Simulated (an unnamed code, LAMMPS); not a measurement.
# Liquid ethylene carbonate at 313 K (110 atoms): a short ab initio trajectory

Aim: follow liquid ethylene carbonate at 313 K (110 atoms) for a short time with forces from DFT, then look at structure and electrons in the last frame.

Main program and level: unnamed code; Kohn-Sham DFT, PBEsol, PAW (set soft_2), plane waves.

## Step 1: The starting structure

The cell holds 110 atoms: 33 O, 33 C and 44 H. Its edges and angles: a = 10.678 Å, b = 10.678 Å, c = 10.678 Å, α = 90.0°, β = 90.0°, γ = 90.0°. 11 ethylene carbonate placed at random, at 1.32 g/cm³; overlaps pushed apart, then 10 ps at 413 K with MMFF94 bonds, angles, torsions, charges and radii (Halgren, J. Comput. Chem. 17, 490 (1996)) in harmonic and 12-6 forms. Snapshot after 20 ps at 313 K and fixed volume.

Before any run, some limits are plain. The network of contacts between molecules at the start is that of the classical potential that made the cell, and needn't be the one that DFT or experiment would give. The functional has no dispersion term, which matters for the binding between molecules or layers. The density was typed from a rule of thumb and may lie off the real one at this temperature. The Brillouin zone is sampled at Γ only, in a cell whose shortest periodic width is 11 Å.

## Step 2: How the cell was made

A classical potential supplies the starting structure, since it reaches far longer times than DFT.

This step: classical MD, MMFF94 bonds, angles, torsions, charges and radii (Halgren, J. Comput. Chem. 17, 490 (1996)) in harmonic and 12-6 forms (LAMMPS 22 Jul 2025 - Update 4).

Contents of in.lmp:

```
# liquid ethylene carbonate
units real
atom_style full
boundary p p p
bond_style harmonic
angle_style harmonic
dihedral_style opls
improper_style harmonic
special_bonds lj 0 0 0.5 coul 0 0 0.75
read_data data.lmp
neigh_modify delay 0 every 1 check yes one 4000
comm_modify cutoff 12.0
timestep 0.5
thermo_style custom step time temp pe press density
thermo_modify norm yes
# push overlapping molecules apart
pair_style soft 2.6
pair_coeff * * 0.0
variable a equal ramp(1,60)
fix ad all adapt 1 pair soft a * * v_a
velocity all create 413 278063 mom yes dist gaussian
fix lim all nve/limit 0.03
fix lan all langevin 413 413 50 278064 zero yes
thermo 1000
run 3000 post no
unfix ad
pair_style lj/cut/coul/long 9.0
pair_modify mix arithmetic tail yes
pair_coeff 1 1 0.0763 2.9870   # O
pair_coeff 2 2 0.0678 3.4070   # C
pair_coeff 3 3 0.0763 3.0430   # O
pair_coeff 4 4 0.0678 3.3680   # C
pair_coeff 5 5 0.0216 2.5400   # H
kspace_style pppm 1.0e-4
# [... 17 lines left out ...]
compute msd all msd com yes
thermo 5000
fix md all nvt temp 313 313 100
run 20000 post no
print "== T313: mean square displacement over the hold $(c_msd[4]:%.2f) A^2"
unfix md
uncompute msd
write_dump all custom T313.dump id type xs ys zs modify sort id
```

Run with:

```
$ lmp -in in.lmp -log none -nocite
```

Numbers of over 12 decimals in the logs are rounded to 6 here.

The log of the run:

```text
LAMMPS (22 Jul 2025 - Update 4)
Reading data file ...
  orthogonal box = (0 0 0) to (10.67847 10.67847 10.67847)
  110 atoms
  orthogonal box = (0 0 0) to (10.67847 10.67847 10.67847)
  110 bonds
  187 angles
  209 dihedrals
  11 impropers
   Step          Time           Temp          PotEng         Press         Density
         0   0              413            0.61337451     6003.6979      1.3210011
      1000   500            399.35444      1.9115452      16540.777      1.3210011
      2000   1000           419.63058      1.6297201      18169.433      1.3210011
      3000   1500           373.15465      1.5504789      12585.517      1.3210011
Loop on 1 MPI rank(s) for 3000 steps with 110 atoms
PPPM initialization ...
  G vector (1/distance) = 0.29101752
  grid = 6 6 6
  estimated relative force accuracy = 4.7802088e-05
   Step          Time           Temp          PotEng         Press         Density
[... 14 lines left out ...]
      2000   1000           420.35957     -2.1292835      10909.208      1.3210011
Loop on 1 MPI rank(s) for 2000 steps with 110 atoms
   Step          Time           Temp          PotEng         Press         Density
      2000   1000           420.35957     -2.1292835      10909.208      1.3210011
[... 5 lines left out ...]
Loop on 1 MPI rank(s) for 10000 steps with 110 atoms
   Step          Time           Temp          PotEng         Press         Density
[... 4 lines left out ...]
Loop on 1 MPI rank(s) for 5000 steps with 110 atoms
   Step          Time           Temp          PotEng         Press         Density
[... 2 lines left out ...]
     25000   24000          319.96243     -2.2921998      1256.0004      1.3210011
     30000   29000          326.65381     -2.3834166     -6177.1769      1.3210011
     35000   34000          350.89868     -2.2206572      3951.7826      1.3210011
     37000   36000          275.79107     -2.3433435      358.73991      1.3210011
Loop on 1 MPI rank(s) for 20000 steps with 110 atoms
== T313: mean square displacement over the hold 5.67 A^2
```

The input also reads data.lmp (atoms, bonds and types; not printed here).

## Step 3: Single point at the start

A single point comes first, to see the forces before anything moves.

Contents of input.yaml:

```yaml
crystal:
  lattice:
    - [10.67847, 0.0, 0.0]
    - [0.0, 10.67847, 0.0]
    - [0.0, 0.0, 10.67847]
  atoms:
    - { symbol: O, position: [0.32024, 0.98273, 0.87082] }
    - { symbol: C, position: [0.37473, 0.00602, 0.9685] }
    - { symbol: O, position: [0.31631, 0.02748, 0.07818] }
    - { symbol: C, position: [0.40504, 0.04244, 0.16951] }
    - { symbol: C, position: [0.521, 0.08074, 0.09363] }
    - { symbol: O, position: [0.49789, 0.02679, 0.97475] }
    - { symbol: H, position: [0.37735, 0.11968, 0.23556] }
    - { symbol: H, position: [0.41268, 0.96408, 0.22796] }
    - { symbol: H, position: [0.60999, 0.03993, 0.12692] }
    - { symbol: H, position: [0.5377, 0.17888, 0.07555] }
    - { symbol: O, position: [0.59788, 0.294, 0.25593] }
    - { symbol: C, position: [0.65465, 0.31416, 0.35481] }
    - { symbol: O, position: [0.75221, 0.23628, 0.38676] }
    - { symbol: C, position: [0.81292, 0.30365, 0.48456] }
    - { symbol: C, position: [0.70986, 0.38535, 0.5365] }
    - { symbol: O, position: [0.65819, 0.42325, 0.42608] }
    - { symbol: H, position: [0.86287, 0.24835, 0.55116] }
    - { symbol: H, position: [0.8756, 0.36843, 0.44281] }
    - { symbol: H, position: [0.7415, 0.46872, 0.59076] }
    - { symbol: H, position: [0.6402, 0.33702, 0.58377] }
    - { symbol: O, position: [0.40865, 0.69367, 0.18478] }
    - { symbol: C, position: [0.35433, 0.65939, 0.28164] }
    - { symbol: O, position: [0.40293, 0.65415, 0.39589] }
    - { symbol: C, position: [0.32779, 0.56556, 0.45989] }
    - { symbol: C, position: [0.19966, 0.57778, 0.40089] }
    - { symbol: O, position: [0.24352, 0.59712, 0.27892] }
    - { symbol: H, position: [0.37371, 0.47756, 0.44807] }
    - { symbol: H, position: [0.33646, 0.59534, 0.55753] }
    - { symbol: H, position: [0.15119, 0.65736, 0.44432] }
    - { symbol: H, position: [0.14853, 0.49003, 0.41742] }
    - { symbol: O, position: [0.72179, 0.75982, 0.91214] }
    - { symbol: C, position: [0.74439, 0.72955, 0.01911] }
    - { symbol: O, position: [0.79925, 0.8084, 0.10412] }
    - { symbol: C, position: [0.86073, 0.73005, 0.19127] }
    - { symbol: C, position: [0.76906, 0.62552, 0.19156] }
    - { symbol: O, position: [0.75137, 0.60881, 0.06156] }
    - { symbol: H, position: [0.9527, 0.69797, 0.15687] }
    - { symbol: H, position: [0.86068, 0.77639, 0.28156] }
    - { symbol: H, position: [0.67768, 0.66462, 0.22558] }
    - { symbol: H, position: [0.79047, 0.53728, 0.24383] }
    - { symbol: O, position: [0.03986, 0.37108, 0.26221] }
    - { symbol: C, position: [0.0957, 0.39743, 0.16478] }
    - { symbol: O, position: [0.05519, 0.4887, 0.0858] }
    - { symbol: C, position: [0.15424, 0.50808, 0.99623] }
    - { symbol: C, position: [0.21372, 0.38131, 0.99485] }
    - { symbol: O, position: [0.20783, 0.34947, 0.12011] }
    - { symbol: H, position: [0.12211, 0.54049, 0.90662] }
    - { symbol: H, position: [0.2146, 0.58191, 0.03458] }
    - { symbol: H, position: [0.31351, 0.37338, 0.96413] }
    - { symbol: H, position: [0.15418, 0.32283, 0.94451] }
    - { symbol: O, position: [0.18919, 0.4542, 0.69328] }
    - { symbol: C, position: [0.22084, 0.3486, 0.6626] }
    - { symbol: O, position: [0.28672, 0.2685, 0.7403] }
    - { symbol: C, position: [0.31, 0.15813, 0.67159] }
    - { symbol: C, position: [0.30484, 0.19875, 0.5414] }
    - { symbol: O, position: [0.20977, 0.29607, 0.54499] }
    - { symbol: H, position: [0.4059, 0.12765, 0.69756] }
    - { symbol: H, position: [0.22666, 0.10244, 0.69759] }
    - { symbol: H, position: [0.26691, 0.12478, 0.48656] }
    - { symbol: H, position: [0.39147, 0.24177, 0.507] }
    - { symbol: O, position: [0.16793, 0.87203, 0.33447] }
    - { symbol: C, position: [0.08721, 0.93915, 0.28645] }
    - { symbol: O, position: [0.02575, 0.02757, 0.34871] }
    - { symbol: C, position: [0.94804, 0.08368, 0.26326] }
    - { symbol: C, position: [0.99208, 0.04534, 0.13412] }
    - { symbol: O, position: [0.05193, 0.93531, 0.1594] }
    - { symbol: H, position: [0.84673, 0.0597, 0.27839] }
    - { symbol: H, position: [0.9522, 0.18158, 0.27736] }
    - { symbol: H, position: [0.06214, 0.10951, 0.08555] }
    - { symbol: H, position: [0.90842, 0.0206, 0.07737] }
    - { symbol: O, position: [0.49965, 0.4157, 0.71666] }
    - { symbol: C, position: [0.47353, 0.52154, 0.75312] }
    - { symbol: O, position: [0.38971, 0.54707, 0.84931] }
    - { symbol: C, position: [0.40496, 0.67858, 0.86898] }
    - { symbol: C, position: [0.46146, 0.72855, 0.74898] }
    - { symbol: O, position: [0.53471, 0.62557, 0.70463] }
    - { symbol: H, position: [0.31287, 0.73098, 0.88305] }
    - { symbol: H, position: [0.46592, 0.69151, 0.95212] }
    [... 26 atom lines left out ...]
    - { symbol: C, position: [0.72948, 0.28281, 0.89052] }
    - { symbol: O, position: [0.77401, 0.22815, 0.7825] }
    - { symbol: H, position: [0.85688, 0.35984, 0.03421] }
    - { symbol: H, position: [0.87769, 0.43289, 0.90227] }
    - { symbol: H, position: [0.66666, 0.36183, 0.86915] }
    - { symbol: H, position: [0.68499, 0.20909, 0.94625] }
kpoints:
  mp_grid: { grid: [1, 1, 1] }
hamiltonian:
  xc: pbesol
scf:
  occupations: { method: fixed }
output:
  forces: true
```

Run with:

```
$ dft run input.yaml --threads 4 --pin off --max-ram 8192MiB --backend cpu --events-out ev --progress --plain --runs-dir out
```

The log of the run:

```text
Engine: dft, x86_64-unknown-linux-gnu
Pseudopotentials: kind: paw
Pseudopotential: O, paw, valence charge 6, recommended cutoff 420 eV (normal), O.paw
Pseudopotential: C, paw, valence charge 4, recommended cutoff 420 eV (normal), C.paw
Pseudopotential: H, paw, valence charge 1, recommended cutoff 420 eV (normal), H.paw
[... 3 lines on functional and potentials left out ...]
Crystal: 110 atoms, lattice volume = 1217.663 Å³
Basis set: ecut = 420 eV, 23847 PW (Γ), exchange–correlation on 144×144×144 points (8 copies of the dense FFT grid, shifted against one another)
Bands: 297, of which v1, the nominal top of the filled ones, is band 187 counted from 1 (186 counted from 0)
Symmetry: 1 space group operations
Space group: P1 (ITA 1), of the structure as read, at distance tolerance 1.1e-4 Å
k-points: 1
[... 9 lines on functional and potentials left out ...]
Initial density: superposition of atomic densities (neutral atoms: chi_scale 0, normalization atom), corrected by the library's trained network
Initial wavefunctions: pseudopotential atomic-orbital guess
Functional: x = pbesol(κ = 0.804, μ = 0.123457), c = pbesol(β = 0.046)
SCF iter   1: F=—  HF=-27315.946773 eV  |F-HF|=—  |Δ(HF+E_count)|=         —  Δρ=7.78e-3  dr2=5.60e-1  ethr=1.77e-3  ⟨swp⟩=5.0  Hψ=943  notcnv=0  defer=106
preconditioner: auto → Resta (q_TF=auto, 2.241 Å⁻¹)  ε∞=2.4  [insulator: Δε(μ)=5.100 eV  Ē_g=17.169 eV  n_scr=250 (ndim 8)  ℏωp=20.6 eV  f_vac=0.272  ε∞_Penn≈2.4]
SCF iter   2: F=—  HF=-27315.844222 eV  |F-HF|=—  |Δ(HF+E_count)|=   1.03e-1  Δρ=3.44e-3  dr2=1.11e-1  ethr=1.50e-4  ⟨swp⟩=2.0  Hψ=445  notcnv=0  defer=104
SCF iter   3: F=—  HF=-27315.840464 eV  |F-HF|=—  |Δ(HF+E_count)|=   3.76e-3  Δρ=1.59e-3  dr2=3.22e-2  ethr=2.98e-5  ⟨swp⟩=3.0  Hψ=360  notcnv=0  defer=53
automatic band count: iteration 3 solves 242 bands in place of 297: the levels show a gap, and the empty bands left out lie too high to hold charge; the band table lists the bands solved (type scf.n_extra_bands for more)
SCF iter   4: F=—  HF=-27315.840654 eV  |F-HF|=—  |Δ(HF+E_count)|=   1.90e-4  Δρ=6.28e-4  dr2=4.93e-3  ethr=8.61e-6  ⟨swp⟩=3.0  Hψ=359  notcnv=0  defer=53
SCF iter   5: F=—  HF=-27315.840964 eV  |F-HF|=—  |Δ(HF+E_count)|=   3.10e-4  Δρ=2.67e-4  dr2=9.75e-4  ethr=1.32e-6  ⟨swp⟩=2.0  Hψ=362  notcnv=0  defer=53
SCF iter   6: F=—  HF=-27315.841280 eV  |F-HF|=—  |Δ(HF+E_count)|=   3.16e-4  Δρ=8.42e-5  dr2=1.22e-4  ethr=2.61e-7  ⟨swp⟩=2.0  Hψ=358  notcnv=0  defer=52
SCF iter   7: F=—  HF=-27315.841310 eV  |F-HF|=—  |Δ(HF+E_count)|=   3.02e-5  Δρ=4.11e-5  dr2=1.95e-5  ethr=3.26e-8  ⟨swp⟩=2.0  Hψ=374  notcnv=0  defer=49
SCF iter   8: F=—  HF=-27315.842407 eV  |F-HF|=—  |Δ(HF+E_count)|=   1.10e-3  Δρ=2.04e-5  dr2=4.30e-6  ethr=5.23e-9  ⟨swp⟩=2.0  Hψ=429  notcnv=0  defer=47
SCF iter   9: F=—  HF=-27315.842409 eV  |F-HF|=—  |Δ(HF+E_count)|=   1.31e-6  Δρ=6.08e-6  dr2=4.40e-7  ethr=1.15e-9  ⟨swp⟩=2.0  Hψ=366  notcnv=0  defer=47
SCF iter  10: F=—  HF=-27315.842409 eV  |F-HF|=—  |Δ(HF+E_count)|=   3.50e-7  Δρ=3.62e-6  dr2=1.47e-7  ethr=2.67e-11  ⟨swp⟩=5.0  Hψ=846  notcnv=0
SCF iter  11: F=-27315.842409 eV  HF=-27315.842409 eV  |F-HF|=1.53e-8  |Δ(HF+E_count)|=   3.59e-8  Δρ=9.30e-7  dr2=1.00e-8  ethr=2.67e-11  ⟨swp⟩=4.0  Hψ=760  notcnv=0
SCF 1 converged in 11 iterations: F = -27315.842409 eV  dr2 = 1.00e-8
  greatest PAW one-centre occupation: 0.877 electrons in one spin orbital (limit 2), on the O atom at site 80 (counted from 0), in its partial waves of l = 0
SCF converged after 11 iterations
Free energy (F): -27315.842409 eV
Harris-Foulkes:  -27315.842409 eV  (|F-HF|=1.53e-8)
Internal energy: -27315.842409 eV  (E = F + TS)
E sigma→0 (E₀):  -27315.842409 eV
Fermi energy:    -0.927346 eV
--- Per-component energies (eV) ---
  E_band       = -3229.650198
  E_kinetic    = 9375.174791
  E_local      = -32117.776100  (includes V_loc(G=0)·N_el)
  E_nonlocal   = 2573.341695
  E_hartree    = 11939.961656
  E_xc         = -4331.173187
  E_vxc        = -5496.995151  (∫ρ·V_xc dr)
  E_paw        = -8206.497483  (= ΣΔE_a)
  E_vpaw       = -1443.341640  (= ΣTr[D̂ρ^β])
  E_aug_tail   = 0.021743  (compensation charges beyond the density's cutoff)
  E_ewald      = -6550.756341
  E_core_change = 1.860818  (= ΣΔE_core)
  E_smearing   = -0.000000  (= −TS)
  E_closure    = 0.000000  (closes the sum)
  Σ components = -27315.842409   (vs F -27315.842409, Δ=0.00e0)
--- Forces (eV/Å), atoms counted from 1 ---
  atom   1  O      0.26568650    -0.48104707     0.91211221
  atom   2  C     -1.08571056     0.36255451    -1.69152807
  atom   3  O     -1.20637305    -0.62502971    -1.62232210
  atom   4  C      1.23109900     3.33642552     1.24341323
  atom   5  C      1.09659468    -0.94273523     0.83930627
  atom   6  O     -0.49477171    -0.63219071    -0.40488181
  atom   7  H      0.11129903    -0.30981671    -0.60451677
  atom   8  H      0.46658531    -1.88110204     0.73877795
  atom   9  H     -0.20893592     0.06420797     0.28209104
  atom  10  H     -0.31818059     0.79563635     0.44902304
  atom  11  O      0.41484228     0.99997728     2.64540376
  atom  12  C      0.49372805    -0.01533797    -3.71369665
  atom  13  O     -1.23934154     0.75220094     0.80763113
  atom  14  C     -0.21973967     0.62431208     1.18769624
[...]
atom 109  H     -0.37932913    -0.43610468    -0.12647488
  atom 110  H     -0.08422099     0.11167420     0.46277902
  max |Σ_I F_I| component: 9.72e-5 eV/Å
```

It took 14 s on 4 threads of Intel Xeon Platinum 8259CL at 2.50GHz (Skylake/Cascade Lake), shared host; peak memory 1.2 GiB; 33 s of CPU time.

Reading the cycles: dr2 is the Hartree energy of the density residual (eV), the measure of convergence; HF is the Harris–Foulkes estimate of the energy, which meets the free energy F at convergence.

Numbers from this run:

- free energy: -27315.8424 eV
- free energy per atom: -248.3258 eV/atom
- SCF cycles: 11
- r.m.s. force component: 1.1 eV/Å
- longest force: 4.228 eV/Å
- Fermi energy: -0.9273 eV

The r.m.s. force component of 1.1 eV/Å sets the starting point.

Length of the force by element:

| element | coordination | atoms | mean length of the force (eV/Å) | spread | least | most |
| --- | --- | --- | --- | --- | --- | --- |
| C | all | 33 | 2.18 | 0.818 | 0.987 | 3.77 |
| H | all | 44 | 1.05 | 0.684 | 0.214 | 3.12 |
| O | all | 33 | 1.97 | 0.838 | 0.510 | 4.23 |

(Continued in part 2 of 3.)

[Logs are printed without paths, hosts, clocks, repeated set-up lines and the standing remarks that a program may print on its own settings, such as how far it seeks lower states.]

[Hosts, paths, dates, database ids (printed as entryN), source tags and the programs' standing remarks are cut or masked in the printed files.]

[The MMFF94 radii named for the starting cell were scaled by 0.96; in molecules described by MMFF94, hydrogen bound to N, O or S took a small fixed 12-6 site in their place.]
